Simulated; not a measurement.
# Bands by layer and vacuum level of monolayer T-MnI2

Aim: the bands that angle-resolved photoemission would see on monolayer T-MnI2, and the vacuum level. Spin–orbit coupling is left out of the bands unless a step names it.

Main program and level: unnamed code; DFT, PBEsol, plane-wave PAW, default files, scalar-relativistic.

The database entry behind the starting cell has ideal inner coordinates that were not refined, so it need not match the best structure at ambient conditions.

### 1. Starting point

The structure is trigonal, space group P-3m1 (No. 164). Conventional cell: a = 4.160 Å, b = 4.160 Å, c = 6.820 Å, α = 90.00°, β = 90.00°, γ = 120.00°. Nearest to I lie 3 Mn at 2.95 Å. Nearest to Mn lie 6 I at 2.95 Å. Farther neighbours and most contacts between anions are not listed.

### 2. The crystal that the slab is cut from

The crystal itself, as given and without relaxation, is the reference for what the surface changes.

Input file input.yaml:

```yaml
crystal:
  lattice:
    - [4.16, 0.0, 0.0]
    - [-2.08, 3.6026656797, 0.0]
    - [0.0, 0.0, 6.82]
  atoms:
    - { symbol: I, position: [0.6666666667, 0.3333333333, 0.75] }
    - { symbol: I, position: [0.3333333333, 0.6666666667, 0.25] }
    - { symbol: Mn, position: [0.0, 0.0, 0.0], spin: 4.0 }
magnetization:
  spin_polarized: true
kpoints:
  mp_grid: { grid: [6, 6, 4] }
scf:
  occupations: { method: fermi_dirac, width: 0.02 }
  n_extra_bands: 4
hamiltonian:
  xc: pbesol
  pseudopotentials: { kind: paw }
output:
  forces: true
  stress: true
```

Command:

```bash
dft run input.yaml --threads 4 --pin off --max-ram 12288MiB --backend cpu --events-out ev --progress --plain --runs-dir out
```

Numbers of over 12 decimals in the logs are rounded to 6 here.

The log of the run:

```text
Warning: the band count 29 (scf.n_extra_bands) hosts the net moment |M| = 4.0000 μB (N_el = 49) but caps the reachable moment at 2·n_bands − N_el = 9.0000 μB, below the 32 bands that the automatic rule leaves for it — a moment growing past the seed, or the majority channel's smearing tail, pins there with fewer empty majority states than that count leaves; raise or omit scf.n_extra_bands unless the cap is intended
scf.n_extra_bands = 4 over 25 filled bands (N_el = 49.0): the run solves 29 bands
Engine: dft, x86_64-unknown-linux-gnu
Pseudopotentials: kind: paw
Pseudopotential: I, paw, valence charge 17, recommended cutoff 420 eV (normal), I.paw
Pseudopotential: Mn, paw, valence charge 15, recommended cutoff 420 eV (normal), Mn.paw
Functional definition: PBEsol
  exchange = pbesol_x
  correlation = pbesol_c
Crystal: 3 atoms, lattice volume = 102.212 Å³
Basis set: ecut = 420 eV, 1973 PW (Γ), exchange–correlation on 60×60×96 points (8 copies of the dense FFT grid, shifted against one another)
Bands: 29, of which v1, the nominal top of the filled ones, is band 25 counted from 1 (24 counted from 0)
Symmetry: 12 space group operations
Space group: P-3m1 (ITA 164), of the structure as read, at distance tolerance 4.7e-5 Å
Magnetic group: BNS 164.85 (UNI 1315), of the structure as read, at distance tolerance 4.7e-5 Å
k-points: 24 of 144
Non-local potential: I, projectors of the file, l = 0: 2, l = 1: 2, l = 2: 2, l = 3: 2
Non-local potential: Mn, projectors of the file, l = 0: 3, l = 1: 2, l = 2: 3, l = 3: 1
PAW form: soft (Blöchl's): semilocal exchange-correlation on the pseudo side does not see the compensation charge
PAW frozen core: I, regenerated for the run's functional, and the local potential with it (the file was generated under x = pbe(κ = 0.804, μ = 0.219515), c = pbe(β = 0.066725))
PAW frozen core: Mn, regenerated for the run's functional, and the local potential with it (the file was generated under x = pbe(κ = 0.804, μ = 0.219515), c = pbe(β = 0.066725))
PAW one-centre angular grid: I, 590 points (default); XC on 64 Gauss nodes
PAW one-centre angular grid: Mn, 590 points (default); XC on 64 Gauss nodes
Initial density: superposition of atomic densities (chi_scale 0.1, normalization cell, long waves kept (reshape's long-wave potential 0.12 eV rms))
Starting moments: Σ|m| = 4 μB on 1 of 3 sites
Initial wavefunctions: pseudopotential atomic-orbital guess
Functional: x = pbesol(κ = 0.804, μ = 0.123457), c = pbesol(β = 0.046)
SCF iter   1: F=—  HF=-18735.170455 eV  |F-HF|=—  |Δ(HF+E_count)|=         —  Δρ=6.26e-2 (↑6.26e-2 ↓3.16e-2)  dr2=1.47e1  dr2_m=3.49e-1  M=4.604 μB ∫|m|=4.604 μB  β_m=0.30  ethr=3.10e-3  ⟨swp⟩=6.9  Hψ=5810  notcnv=0
Mixer restart at iter 1: flushing history
preconditioner: auto → Kerker (q_TF=auto, 2.414 Å⁻¹)  [metal: Δε(μ)=0.007 eV  Ē_g=6.579 eV  σ=0.020 eV  W_gap=0.09  n_scr=22 (ndim 8)  ℏωp=16.8 eV  f_vac=0.076  D(μ)=4.13/eV (n_scr^D=34)]
spin=Collinear: Kerker preconditioning applied to the charge; magnetization (m = ρ↑ − ρ↓) channel mixes plain (no charge-response kernel on spin).
SCF iter   2: F=—  HF=-18734.862933 eV  |F-HF|=—  |Δ(HF+E_count)|=   3.08e-1  Δρ=3.25e-2 (↑3.25e-2 ↓1.64e-2)  dr2=3.65e0  dr2_m=3.48e-1  M=5.000 μB ∫|m|=5.000 μB  β_m=0.40  ethr=3.10e-3  ⟨swp⟩=3.3  Hψ=3343  notcnv=0
preconditioner: auto → Resta (q_TF=auto, 2.414 Å⁻¹)  ε∞=7.0  [insulator: Δε(μ)=0.225 eV  Ē_g=6.885 eV  σ=0.020 eV  W_gap=0.99  n_scr=22 (ndim 8)  ℏωp=16.8 eV  f_vac=0.068  D(μ)=0.01/eV (n_scr^D=0)  ε∞_Penn≈7.0]
spin=Collinear: Resta preconditioning applied to the charge; magnetization (m = ρ↑ − ρ↓) channel mixes plain (no charge-response kernel on spin).
SCF iter   3: F=—  HF=-18734.418092 eV  |F-HF|=—  |Δ(HF+E_count)|=   4.45e-1  Δρ=1.24e-2 (↑1.24e-2 ↓8.90e-3)  dr2=7.24e-1  dr2_m=6.90e-2  M=5.000 μB ∫|m|=5.000 μB  β_m=0.52  ethr=3.10e-3  ⟨swp⟩=3.0  Hψ=2096  notcnv=0  defer=25
SCF iter   4: F=—  HF=-18734.240268 eV  |F-HF|=—  |Δ(HF+E_count)|=   1.78e-1  Δρ=4.26e-3 (↑2.19e-3 ↓4.26e-3)  dr2=3.61e-2  dr2_m=2.05e-3  M=5.000 μB ∫|m|=5.000 μB  β_m=0.75  ethr=1.48e-3  ⟨swp⟩=3.0  Hψ=2178  notcnv=0  defer=27
SCF iter   5: F=—  HF=-18734.273461 eV  |F-HF|=—  |Δ(HF+E_count)|=         —  Δρ=2.57e-3 (↑5.81e-4 ↓2.57e-3)  dr2=1.18e-2  dr2_m=1.25e-3  M=5.000 μB ∫|m|=5.000 μB  β_m=0.75  ethr=7.36e-5  ⟨swp⟩=3.1  Hψ=2210  notcnv=0  defer=39
Mixer restart at iter 5: flushing history
SCF iter   6: F=—  HF=-18734.275312 eV  |F-HF|=—  |Δ(HF+E_count)|=   1.85e-3  Δρ=1.86e-3 (↑1.86e-3 ↓5.25e-4)  dr2=2.21e-3  dr2_m=9.83e-4  M=5.000 μB ∫|m|=5.000 μB  β_m=0.76  ethr=2.40e-5  ⟨swp⟩=3.0  Hψ=2865  notcnv=0  defer=39
SCF iter   7: F=—  HF=-18734.274584 eV  |F-HF|=—  |Δ(HF+E_count)|=   7.27e-4  Δρ=5.02e-4 (↑3.83e-4 ↓5.02e-4)  dr2=9.54e-4  dr2_m=1.01e-5  M=5.000 μB ∫|m|=5.000 μB  β_m=0.73  ethr=4.52e-6  ⟨swp⟩=2.3  Hψ=2856  notcnv=0  defer=39
SCF iter   8: F=—  HF=-18734.274618 eV  |F-HF|=—  |Δ(HF+E_count)|=   3.41e-5  Δρ=1.30e-4 (↑1.00e-4 ↓1.30e-4)  dr2=1.52e-4  dr2_m=9.72e-7  M=5.000 μB ∫|m|=5.000 μB  β_m=0.86  ethr=1.95e-6  ⟨swp⟩=2.0  Hψ=2670  notcnv=0  defer=39
SCF iter   9: F=—  HF=-18734.274731 eV  |F-HF|=—  |Δ(HF+E_count)|=   1.13e-4  Δρ=9.57e-5 (↑5.64e-5 ↓9.57e-5)  dr2=2.90e-5  dr2_m=7.03e-7  M=5.000 μB ∫|m|=5.000 μB  β_m=0.93  ethr=3.10e-7  ⟨swp⟩=2.0  Hψ=1865  notcnv=0  defer=39
SCF iter  10: F=—  HF=-18734.274751 eV  |F-HF|=—  |Δ(HF+E_count)|=   1.96e-5  Δρ=1.97e-5 (↑1.41e-5 ↓1.97e-5)  dr2=1.64e-6  dr2_m=1.66e-8  M=5.000 μB ∫|m|=5.000 μB  β_m=0.97  ethr=5.93e-8  ⟨swp⟩=2.0  Hψ=1827  notcnv=0  defer=39
SCF iter  11: F=—  HF=-18734.274752 eV  |F-HF|=—  |Δ(HF+E_count)|=   1.75e-6  Δρ=4.80e-6 (↑4.80e-6 ↓4.27e-6)  dr2=1.22e-7  dr2_m=1.31e-9  M=5.000 μB ∫|m|=5.000 μB  β_m=0.98  ethr=3.35e-9  ⟨swp⟩=3.0  Hψ=2593  notcnv=0  defer=39
SCF iter  12: F=-18734.274753 eV  HF=-18734.274753 eV  |F-HF|=7.76e-9  |Δ(HF+E_count)|=   2.76e-7  Δρ=1.37e-6 (↑1.32e-6 ↓1.37e-6)  dr2=1.07e-8  dr2_m=2.94e-11  M=5.000 μB ∫|m|=5.000 μB  ethr=2.04e-10  ⟨swp⟩=2.8  Hψ=5074  notcnv=0
SCF 1 converged in 12 iterations: F = -18734.274753 eV  dr2 = 1.07e-8
  greatest PAW one-centre occupation: 1.003 electrons in one spin orbital (limit 2), on the Mn atom at site 2 (counted from 0), in its partial waves of l = 1
SCF converged after 12 iterations
Magnetization: 5.0000 μB (27.0000 up, 22.0000 down)
Absolute magnetization: 5.0004 μB (∫|ρ↑−ρ↓|, with the PAW one-centre terms)
Spin contamination: 0.0112 ħ² per cell (⟨S²⟩ above its minimum at these occupations)
Per-site moments (μB) at R_I (Å): [(0.098428, 1.214990), (0.098428, 1.214990), (4.486166, 1.214990)]
Free energy (F): -18734.274753 eV
Harris-Foulkes:  -18734.274753 eV  (|F-HF|=7.76e-9)
Internal energy: -18734.274753 eV  (E = F + TS)
E sigma→0 (E₀):  -18734.274753 eV
Fermi energy:    6.951105 eV
--- Per-component energies (eV) ---
  E_band       = -1109.588205
  E_kinetic    = 674.947517
  E_local      = -6847.311675  (includes V_loc(G=0)·N_el)
  E_nonlocal   = 77.481788
  E_hartree    = 3262.181863
  E_xc         = -362.169839
  E_vxc        = -395.251653  (∫ρ·V_xc dr)
  E_paw        = -10751.465842  (= ΣΔE_a)
  E_vpaw       = -1143.817306  (= ΣTr[D̂ρ^β])
  E_aug_tail   = -0.000011  (compensation charges beyond the density's cutoff)
  E_ewald      = -4788.932487
  E_core_change = 0.993934  (= ΣΔE_core)
  E_smearing   = -0.000000  (= −TS)
  E_closure    = 0.000000  (closes the sum)
  Σ components = -18734.274753   (vs F -18734.274753, Δ=0.00e0)
--- Forces (eV/Å), atoms counted from 1 ---
  atom   1  I      0.00000000    -0.00000000     0.53275324
  atom   2  I     -0.00000000     0.00000000    -0.53275324
  atom   3  Mn    -0.00000000     0.00000000     0.00000000
  max |Σ_I F_I| component: 4.63e-18 eV/Å
--- Stress (GPa, compression-positive) ---
       -2.495192      -0.000000       0.000000
       -0.000000      -2.495192       0.000000
        0.000000       0.000000      -2.473451
  P = ⅓ Tr σ = -2.4879 GPa (-24.879 kbar)
```

Wall time 1.7 s (4 threads of Intel Xeon 6975P-C (Granite Rapids), shared host); peak memory 0.54 GiB.

Numbers from this step:

* free energy: -18734.2748 eV
* Fermi energy: 6.951 eV
* gap by band count: 1.101 eV
* magnetization: 5.000 μB
* absolute magnetization: 5.000 μB
* site moments: 0.09843, 0.09843, 4.486 μB
* symmetry operations: 12
* pressure: -2.488 GPa

This run is spin-polarised, with a net moment of 5.00 μB a cell.

### 3. Relaxing the atoms

System of this step: MnI2. The cell holds 3 atoms: 2 I and 1 Mn. Cell: a = 4.160 Å, b = 4.160 Å, c = 18.410 Å, α = 90.0°, β = 90.0°, γ = 120.0°. It derives from MnI2. How the cell was made: sheets cut from a layered crystal; 1 sheet. Regions: L1, 1 atom (1 I); L2, 1 atom (1 Mn); L3, 1 atom (1 I). Vacuum lies along c.

The cut or typed positions aren't at rest, and spectra shift with geometry, so the relaxation comes first. A dispersion term is on.

Input file input.yaml:

```yaml
crystal:
  lattice:
    - [4.16, 0.0, 0.0]
    - [-2.08, 3.60266568, 0.0]
    - [0.0, 0.0, 18.41]
  atoms:
    - { symbol: I, position: [0.333333333, 0.666666667, 0.59261271] }
    - { symbol: Mn, position: [0.0, 0.0, 0.5], spin: 4.0 }
    - { symbol: I, position: [0.666666667, 0.333333333, 0.40738729] }
magnetization:
  spin_polarized: true
kpoints:
  mp_grid: { grid: [6, 6, 1] }
scf:
  occupations: { method: fermi_dirac, width: 0.02 }
  n_extra_bands: 8
hamiltonian:
  xc: pbesol
  pseudopotentials: { kind: paw }
  dispersion: d3bj
output:
  forces: true
  write_potential: true
  volumetric_format: []
relax:
  f_tol: 0.03
  max_steps: 45
```

The log of the run:

```text
[...]
Crystal: 3 atoms, lattice volume = 275.912 Å³
Basis set: ecut = 420 eV, 5311 PW (Γ), exchange–correlation on 60×60×250 points (8 copies of the dense FFT grid, shifted against one another)
Bands: 33, of which v1, the nominal top of the filled ones, is band 25 counted from 1 (24 counted from 0)
Symmetry: 12 space group operations
[...]
k-points: 7 of 36
[...]
Starting moments: Σ|m| = 4 μB on 1 of 3 sites
[...]
iter 1 solved again at ethr=6.48e-4 eV; its pass at ethr=3.10e-3 eV (dr2=3.17e-1 eV) is discarded
[...]
SCF iter   7: F=-18734.871107 eV  HF=-18734.871105 eV  |F-HF|=1.46e-6  |Δ(HF+E_count)|=   2.64e-5  Δρ=1.43e-5 (↑1.43e-5 ↓1.42e-5)  dr2=1.59e-6  dr2_m=1.81e-7  M=5.000 μB ∫|m|=5.000 μB  ethr=4.32e-8  ⟨swp⟩=8.9  Hψ=3215  notcnv=0
SCF 1 converged in 7 iterations: F = -18734.871107 eV  dr2 = 1.59e-6
[...]
relax step   1: F+E_penalty+E_count = -18734.87110691 eV  Δ(F+E_penalty+E_count) = +0.000e0 eV  max|allowed force component| = 5.562e-1 eV/Å  Δτ_max = 0.0000 Å  (7 SCF iters, dr2 threshold 2.25e-5 eV, accepted)
[...]
Starting moments: Σ|m| = 4 μB on 1 of 3 sites; this step starts from the density that it was given
[...]
SCF iter   6: F=-18734.912486 eV  HF=-18734.912485 eV  |F-HF|=6.97e-7  |Δ(HF+E_count)|=   1.54e-5  Δρ=8.93e-6 (↑8.70e-6 ↓8.93e-6)  dr2=1.07e-6  dr2_m=3.80e-8  M=5.000 μB ∫|m|=5.001 μB  ethr=3.95e-8  ⟨swp⟩=9.0  Hψ=3084  notcnv=0
SCF 2 converged in 6 iterations: F = -18734.912486 eV  dr2 = 1.07e-6
relax step   2: F+E_penalty+E_count = -18734.91248586 eV  Δ(F+E_penalty+E_count) = -4.138e-2 eV  max|allowed force component| = 3.832e-1 eV/Å  Δτ_max = 0.1850 Å  (6 SCF iters, dr2 threshold 1.93e-5 eV, accepted)
SCF iter   1: F=—  HF=-18734.934191 eV  |F-HF|=—  |Δ(HF+E_count)|=         —  Δρ=9.27e-4 (↑8.81e-4 ↓9.27e-4)  dr2=5.37e-3  dr2_m=5.81e-4  M=5.000 μB ∫|m|=5.001 μB  β_m=0.65  ethr=2.01e-4  ⟨swp⟩=5.9  Hψ=1330  notcnv=0  defer=52
[...]
SCF iter   6: F=-18734.937435 eV  HF=-18734.937435 eV  |F-HF|=2.24e-8  |Δ(HF+E_count)|=   2.95e-6  Δρ=5.87e-6 (↑3.58e-6 ↓5.87e-6)  dr2=1.67e-7  dr2_m=1.40e-8  M=5.000 μB ∫|m|=5.001 μB  ethr=1.21e-8  ⟨swp⟩=8.2  Hψ=3057  notcnv=0
SCF 3 converged in 6 iterations: F = -18734.937435 eV  dr2 = 1.67e-7
relax step   3: F+E_penalty+E_count = -18734.93743509 eV  Δ(F+E_penalty+E_count) = -2.495e-2 eV  max|allowed force component| = 6.277e-2 eV/Å  Δτ_max = 0.0804 Å  (6 SCF iters, dr2 threshold 9.18e-6 eV, accepted)
SCF iter   1: F=—  HF=-18734.938289 eV  |F-HF|=—  |Δ(HF+E_count)|=         —  Δρ=1.32e-4 (↑1.22e-4 ↓1.32e-4)  dr2=1.09e-4  dr2_m=9.89e-6  M=5.000 μB ∫|m|=5.001 μB  β_m=0.65  ethr=2.06e-6  ⟨swp⟩=4.8  Hψ=1230  notcnv=0  defer=52
[...]
SCF iter   6: F=-18734.938188 eV  HF=-18734.938188 eV  |F-HF|=1.36e-9  |Δ(HF+E_count)|=   3.07e-8  Δρ=1.15e-6 (↑1.15e-6 ↓7.36e-7)  dr2=2.39e-9  dr2_m=1.23e-9  M=5.000 μB ∫|m|=5.001 μB  ethr=1.50e-10  ⟨swp⟩=6.8  Hψ=2776  notcnv=0
SCF 4 converged in 6 iterations: F = -18734.938188 eV  dr2 = 2.39e-9
relax step   4: F+E_penalty+E_count = -18734.93818802 eV  Δ(F+E_penalty+E_count) = -7.529e-4 eV  max|allowed force component| = 5.264e-3 eV/Å  Δτ_max = 0.0110 Å  (6 SCF iters, accepted)
NSCF: frozen V_eff on 7 k-points
the search or the solves at the SCF's close seem to have found levels that the self-consistency loop had missed (the run counts 1). By its estimate they hold under 1e-12 electrons; where the run keeps them, the occupations were computed again with them
WARN: The output density's exchange-correlation potential varies sharply where the density is thin. Do not read a vacuum level from v_tot or v_xc, or from such a field of the output density. On a cell that repeats whose density bears no net charge and no dipole along the vacuum's axis use v_es (v_loc + v_h of the components); under efield.dipole_correction with no amplitude use v_es + v_field, which holds any externa [...]
SCF converged after 6 iterations
Magnetization: 5.0000 μB (27.0000 up, 22.0000 down)
Absolute magnetization: 5.0006 μB (∫|ρ↑−ρ↓|, with the PAW one-centre terms)
[...]
Per-site moments (μB) at R_I (Å): [(0.103895, 1.188033), (4.429075, 1.188033), (0.103895, 1.188033)]
Free energy (F): -18734.938188 eV
[...]
Internal energy: -18734.938188 eV  (E = F + TS)
E sigma→0 (E₀):  -18734.938188 eV
Fermi energy:    -0.504212 eV
[...]
--- Forces (eV/Å), atoms counted from 1 ---
  atom   1  I     -0.00000000     0.00000000    -0.00526427
  atom   2  Mn     0.00000000    -0.00000000     0.00000000
  atom   3  I     -0.00000000    -0.00000000     0.00526427
  max |Σ_I F_I| component: 6.94e-18 eV/Å
--- Band table (eV; the first three rows and the last of 14) ---
  k-point 0 ↑: bands = [... 21 lower, -3.2748, -2.6151, -2.1367, -2.1367, -1.0404, -1.0404, 2.0727, 2.7381, ... 4 higher]
  k-point 1 ↑: bands = [... 21 lower, -3.4761, -2.6605, -2.4673, -2.3462, -1.7004, -1.1313, 2.7505, 3.4207, ... 4 higher]
  k-point 2 ↑: bands = [... 21 lower, -3.5535, -3.3292, -2.9098, -2.8888, -1.5927, -1.1962, 2.0934, 3.6428, ... 4 higher]
  k-point 6 ↓: bands = [... 21 lower, -3.0008, 0.4679, 0.6937, 0.6937, 1.2269, 1.2269, 3.6533, 5.2333, ... 4 higher]
--- Relaxed structure (4 steps of the walk, 4 accepted, 0 SCFs on fresh bases) ---
  F+E_penalty+E_count = -18734.93818802 eV   max|allowed force component| = 5.264e-3 eV/Å
  atoms:
    - { symbol: I, position: [0.333333, 0.666667, 0.586336] }
    - { symbol: Mn, position: [0, 0, 0.5] }
    - { symbol: I, position: [0.666667, 0.333333, 0.413664] }
```

The job ended after 4.6 s (4 threads; peak memory 0.72 GiB; 16 s of CPU time).

Relaxation path:

| step | energy less that of the first step (eV) | largest force component (eV/Å) |
| --- | --- | --- |
| 1 | 0.0000 | 0.5562 |
| 2 | -0.0414 | 0.3831 |
| 3 | -0.0663 | 0.0628 |
| 4 | -0.0671 | 0.0053 |

Forces are held to the 12 operations that the run works with; a distortion that breaks them can't arise in this run.

The atoms that moved most (Å):

| atom | dx | dy | dz | length |
| --- | --- | --- | --- | --- |
| I3 | 0.000 | 0.000 | 0.116 | 0.116 |
| I1 | 0.000 | 0.000 | -0.116 | 0.116 |

The relaxed structure:

```xyz
3
Lattice="4.1600 0.0000 0.0000 -2.0800 3.6027 0.0000 0.0000 0.0000 18.4100" Properties=species:S:1:pos:R:3
I     0.0000    2.4018   10.7944
Mn    0.0000    0.0000    9.2050
I     2.0800    1.2009    7.6156
```

Numbers from this step:

| Property | Result |
| --- | --- |
| free energy | -18734.9382 eV |
| Fermi energy | -0.5042 eV |
| absolute magnetization | 5.001 μB |
| site moments | 0.1039, 4.429, 0.1039 μB |
| gap on the k-mesh | 1.081 eV |
| ionisation potential, upper face | 5.464 eV |
| upper vacuum level less the lowest empty level (Kohn–Sham affinity) | 4.383 eV |
| ionisation potential, lower face | 5.464 eV |

The relaxation ends 22 meV an atom lower, with a largest force component of 0.0053 eV/Å.

[end of part 1 of 3]

[Logs are printed without paths, hosts, clocks, repeated set-up lines and the standing remarks that a program may print on its own settings, such as how far it seeks lower states.]

[Hosts, paths, dates, database ids (printed as entryN), source tags and the programs' standing remarks are cut or masked in the printed files.]

[Maps of the electrostatic potential energy from the program leave out the sawtooth potential of an applied field or a dipole correction, so their vacuum need not be flat; work functions include it.]
